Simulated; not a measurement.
# SiO2 (P3_121): Be_Si, q = +1, part 2 of 2

Wanted: the geometry of Be_Si at charge +1 in SiO2 (P3_121), and the states that it brings. We take a cell of 72 host atoms with 1 Si taken out and 1 Be put in.

Plane-wave PAW DFT, r2SCAN; relaxation and single points of a defect supercell at fixed charge in a uniform background.

So far: Set-up; Relaxation, r2SCAN.

### 3. Single point

Level of this step: plane-wave PAW DFT, r2SCAN; single point of a charged defect supercell on the structure relaxed with r2SCAN; PAW set soft_1.

The relaxed structure is kept and the sampling changed to a 2×2×2 shifted mesh. This run also reports how far each state near the gap is spread, and the spin density at the nuclei.

The sampling is now a 2×2×2 shifted mesh.

qp1_M1.point/input.yaml reads:

```yaml
crystal:
  checkpoint: "../qp1_M1.relax.run"
  host: checkpoint
total_charge: 1
basis:
  ecutwfc: 500
  xc_grid: 2
hamiltonian:
  xc: r2scan
  pseudopotentials: { kind: paw, paw: { folder: soft_1 } }
kpoints:
  mp_grid: { grid: [2, 2, 2], shift: [0.5, 0.5, 0.5] }
magnetization:
  spin_polarized: true
  initial_magnetization: 1
  spin_locking: { lock_magnetization: hard }
scf:
  occupations: { method: fermi_dirac, width: 0.01 }
  max_iter: 100
output:
  forces: true
  eigenvalues: true
  charged_corrections:
    epsilon: [2.49, 2.49, 2.52]
    static_epsilon: [4.64, 4.64, 4.86]
    defect_position: [0.265514, 0.265514, 0.5]
  eigenstates: { localisation: true }
  populations: true
  efg: {}
checkpoint:
  read: "../qp1_M1.relax.run"
  write: "../qp1_M1.point.run"
  compress: false
  write_wavefunctions: false
  write_every: 100000
```

On the command line:

```console
> dft run input.yaml --threads 4 --pin off --max-ram 15073MiB --backend cpu --events-out ev --progress --plain --runs-dir out
```

Numbers of over 12 decimals in the logs are rounded to 6 here.

What it wrote:

```text
[...]
crystal.checkpoint: the structure is that of <dir>, a `relax` run, at its step 9: its result, under r2scan at a charge of 1 e; 72 atoms read, 0 with a starting moment; crystal.structure_sha256 for this input is
[...]
Crystal: 72 atoms, lattice volume = 908.797 Å³
Basis set: ecut = 500 eV, 23025 PW (Γ), exchange–correlation on 144×144×160 points (8 copies of the dense FFT grid, shifted against one another)
Bands: 263, of which v1, the nominal top of the filled ones, is band 191 counted from 1 (190 counted from 0)
Symmetry: 1 space group operations
[...]
k-points: 4 of 8 (time reversal used)
[...]
Stability of the state it starts from, as read at its close in the collinear treatment: not read, because the mixer in use, unlike msr1, does not test its closes by its own steps (another_mixer); its run was given moments
Starting moments: Σ|m| = 1 μB on 72 of 72 sites; this step starts from the density that it was given
[...]
SCF iter  10: F=-42172.050625 eV  HF=-42172.050625 eV  |F-HF|=1.00e-8  |Δ(HF+E_count)|=   1.12e-7  Δρ=2.45e-6 (↑2.10e-6 ↓2.45e-6)  dr2=9.10e-8  dr2_τ=8.14e-10  dr2_m=4.94e-9  M=1.000 μB ∫|m|=2.994 μB  ethr=2.62e-11  ⟨swp⟩=6.1  Hψ=8244  notcnv=0
SCF 1 converged in 10 iterations: F = -42172.050625 eV  dr2 = 9.10e-8
[...]
this state was not tested for a lower state beside it, because the mixer in use, unlike msr1, does not test its closes by its own steps (another_mixer; see scf.mixing.algorithm and scf.lower_state_search)
SCF converged after 10 iterations
Magnetization: 1.0000 μB (191.0000 up, 190.0000 down)
Absolute magnetization: 3.0108 μB (∫|ρ↑−ρ↓|, with the PAW one-centre terms)
[...]
Per-site moments (μB) at R_I (Å): [(4.738917362226335e-5, 0.664515), (0.00240115, 0.662989), (-4.3511384926807284e-5, 0.663830), [... 69 left out ...]
Free energy (F): -42172.050625 eV
[...]
Internal energy: -42172.050625 eV  (E = F + TS)
E sigma→0 (E₀):  -42172.050625 eV
Fermi energy:    2.091183 (↑ 2.088883, ↓ 2.148930) eV
[...]
--- Forces (eV/Å), atoms counted from 1 ---
  atom   1  Si    -0.00401246    -0.00409124    -0.00212503
  atom   2  Si    -0.01226700    -0.00338108    -0.00249421
  [... 1 atom left out ...]
  atom   4  O     -0.00555950    -0.00198821    -0.00484865
  [... 3 atoms left out ...]
  atom   8  O      0.00715305     0.01139752     0.00156550
  atom   9  O      0.00356446     0.00352056    -0.00115728
  atom  10  Be    -0.00346955     0.00461062     0.01167871
  [... 1 atom left out ...]
  atom  12  Si    -0.01920055    -0.00023426     0.00237213
  [... 1 atom left out ...]
  atom  14  O      0.00435296     0.01192777    -0.00380461
  [... 1 atom left out ...]
  atom  16  O      0.00944821    -0.01179468    -0.01561843
  [... 13 atoms left out ...]
  atom  30  Si    -0.00152717     0.00094132    -0.00778951
  [... 7 atoms left out ...]
  atom  38  Si     0.01063584    -0.01309609     0.00775193
  [... 34 atoms left out ...]
  max |Σ_I F_I| component: 5.16e-4 eV/Å
--- PAW observables at the nuclei: V_zz in 10²¹ V/m², potentials from the cell's mean, atoms counted from 1 ---
  [... 2 lines on atoms farther from the defect left out ...]
  atom   2  Si V_zz =    +1.311687   η = 0.6087   by run symmetry: allowed
            electrostatic potential = -1353.895420 V   contact ρ = 12845.262448 e/Å³   contact ρ_s (e/Å³): all electrons +0.167226, valence +0.162105
  [... 2 lines on atoms farther from the defect left out ...]
  atom   4  O  V_zz =    -8.597428   η = 0.9739   by run symmetry: allowed
[...]
atom   8  O  V_zz =    +8.958530   η = 0.1971   by run symmetry: allowed
[...]
atom   9  O  V_zz =   +17.811327   η = 0.6861   by run symmetry: allowed
[...]
atom  10  Be V_zz =    -0.174774   η = 0.4425   by run symmetry: allowed
[...]
atom  12  Si V_zz =    +1.224298   η = 0.7386   by run symmetry: allowed
[...]
atom  14  O  V_zz =   +18.363993   η = 0.6723   by run symmetry: allowed
[...]
atom  16  O  V_zz =    -6.845724   η = 0.8806   by run symmetry: allowed
[...]
atom  30  Si V_zz =    +2.051196   η = 0.6867   by run symmetry: allowed
[...]
atom  38  Si V_zz =    +1.919187   η = 0.7482   by run symmetry: allowed
[...]
F Makov-Payne    = n/a  (the rows are of the electrons' constant alone; dft place-levels tells what screens the charge)
[...]
--- Band table (eV; the first three rows and the last of 8) ---
[...]
[... further k-points left out ...]
--- Löwdin populations: 72 sites ---
  site symbol       q [e]    m [muB]
     0     Si      2.1918     0.0002
     1     Si      2.1972     0.0158
  [... 1 atom left out ...]
     3      O      6.7572    -0.3580
  [... 3 atoms left out ...]
     7      O      6.7756     0.0130
     8      O      6.5991     0.7303
     9     Be      0.3733    -0.0046
  [... 1 atom left out ...]
    11     Si      2.1979     0.0119
  [... 1 atom left out ...]
    13      O      6.5873     0.7512
  [... 1 atom left out ...]
    15      O      6.7813    -0.2598
  [... 13 atoms left out ...]
    29     Si      2.1922    -0.0295
  [... 7 atoms left out ...]
    37     Si      2.1930    -0.0286
  [... 34 atoms left out ...]
  spilling = 0.013541 (of n_electrons = 381.000000)
```

It took 4.5 min on 4 threads of Arm Neoverse V1, shared host; peak memory 6.2 GiB; 18 min of CPU time.

Reading the cycles: dr2 is the Hartree energy of the density residual (eV), the measure of convergence; HF is the Harris–Foulkes estimate of the energy, which meets the free energy F at convergence.

Under r2SCAN at a 2×2×2 shifted mesh the largest force component on this structure is 0.03 eV/Å.

States next to the filling edge at the first k-point, on the run's own zero (eigenstates.tsv). The participation number counts the atoms that a state is spread over, of 72; bands count from 0.

```csv
spin,band,energy (eV),occupation,participation,largest share on,share
down,184,1.689,1.00,32.9,O59,0.07
down,185,1.745,1.00,28.9,O61,0.08
down,186,1.756,1.00,29.2,O25,0.07
down,187,1.804,1.00,28.4,O18,0.08
down,188,1.824,1.00,31.4,O68,0.07
down,189,1.855,1.00,24.6,O70,0.10
down,190,2.440,0.00,2.7,O14,0.59
down,191,2.452,0.00,2.9,O9,0.57
down,192,9.369,0.00,66.8,O43,0.02
down,193,10.023,0.00,54.3,O40,0.03
down,194,10.139,0.00,54.4,O13,0.04
up,185,1.710,1.00,34.0,O72,0.05
up,186,1.748,1.00,32.2,O61,0.06
up,187,1.761,1.00,31.4,O16,0.06
up,188,1.809,1.00,30.2,O18,0.07
up,189,1.834,1.00,35.2,O68,0.06
up,190,1.859,1.00,27.1,O70,0.08
up,191,2.312,0.00,3.8,O4,0.38
up,192,9.359,0.00,66.8,O43,0.02
up,193,10.005,0.00,54.1,O40,0.04
up,194,10.130,0.00,54.9,O13,0.04
up,195,10.276,0.00,64.2,O32,0.02
```

Under r2SCAN at the first k-point of a 2×2×2 shifted mesh, the highest filled state is spin up, spread over 27 of 72 atoms, and the lowest empty one, 0.45 eV above it, is spin up, spread over 4 of 72 atoms.

Löwdin populations of the atoms near the centre, and their excess over far atoms of the same element, which can also hold differences between inequivalent host sites (the log counts sites from 0):

| atom | distance from the centre (Å) | electrons | excess |
| --- | --- | --- | --- |
| Be10 | 0.06 | 0.373 | - |
| O16 | 1.53 | 6.781 | -0.004 |
| O4 | 1.54 | 6.757 | -0.028 |
| O9 | 1.67 | 6.599 | -0.186 |
| O14 | 1.67 | 6.587 | -0.198 |
| Si12 | 3.04 | 2.198 | 0.007 |
| Si2 | 3.05 | 2.197 | 0.006 |
| Si38 | 3.11 | 2.193 | 0.002 |

The largest moments in the atoms' spheres: O14 0.55, O9 0.53, O4 -0.25, O16 -0.18, O42 0.08, O35 0.07 μB.

From the caveats of place-levels on the r2SCAN run of this state at a 2×2×2 shifted mesh, each cut to its opening words:

- charge +1 (1 μB): its displacements don't fall off away from the defect: farther atoms stand 0.021 Å off the host's places
- charge +1 (1 μB): flagged: stability check not made

### 4. Outcome

```json
{"charge": "+1", "total moment": "1.00 μB, locked in the input", "energy over the lowest state of this charge, uncorrected": "0.10 eV", "energy gained in the first finished relaxation of this state as set up": "3.11 eV, from the randomly displaced start", "largest displacement from the ideal sites": "0.12 Å", "neighbours of Be10": "O 1.56, O 1.57, O 1.63, O 1.64, Si 3.07, Si 3.07, Si 3.10, Si 3.10 Å", "correction by place-levels, image charge and alignment (r2SCAN)": "0.19 eV", "move of Be10 off its site": "0.05 Å", "highest filled state at the first k-point": "spin up, spread over 27 of 72 atoms", "lowest empty state at the first k-point": "0.45 eV above it, spin up, spread over 4 of 72 atoms", "largest moment in an atom's sphere": "0.55 μB on O14; 1 other comes within a tenth of that"}
```

**Reading.** At charge +1 the cell relaxes by 3.11 eV from its start (a figure that depends in part on that start) in its first finished relaxation; after the last one (r2SCAN) atoms stand up to 0.12 Å from the ideal sites; at the first k-point the highest filled state is spread over 27 of 72 atoms and the lowest empty one lies 0.45 eV above it. place-levels (r2SCAN) holds charge +1 at 3 μB (lowest) and 1 μB (0.10 eV over the lowest), and puts (+1/0) at 0.07 eV above the valence top, with a gap of 6.60 eV. Another run of this charge, with another spin or start, lies 0.10 eV lower under r2SCAN at a 2×2×2 shifted mesh, a margin that sampling or further relaxation can turn. The energy fell by 3.109 eV from the randomly displaced start; against the sites as typed, O16 ends farthest off, by 0.12 Å, once the mean shift is taken out. What this leaves open: r2SCAN makes the gap too small and tends to spread out bound carriers.

[Logs are printed without paths, hosts, clocks, repeated set-up lines and the standing remarks that a program may print on its own settings, such as how far it seeks lower states.]

[Hosts, paths, dates, database ids (printed as entryN), source tags and the programs' standing remarks are cut or masked in the printed files.]

[A defect's name tells the site on which it was built; relaxed atoms can leave that site.]

[For some hosts the program warned that the k-mesh of the response run may be too coarse for force constants and the static dielectric constant; such warnings are not shown here.]
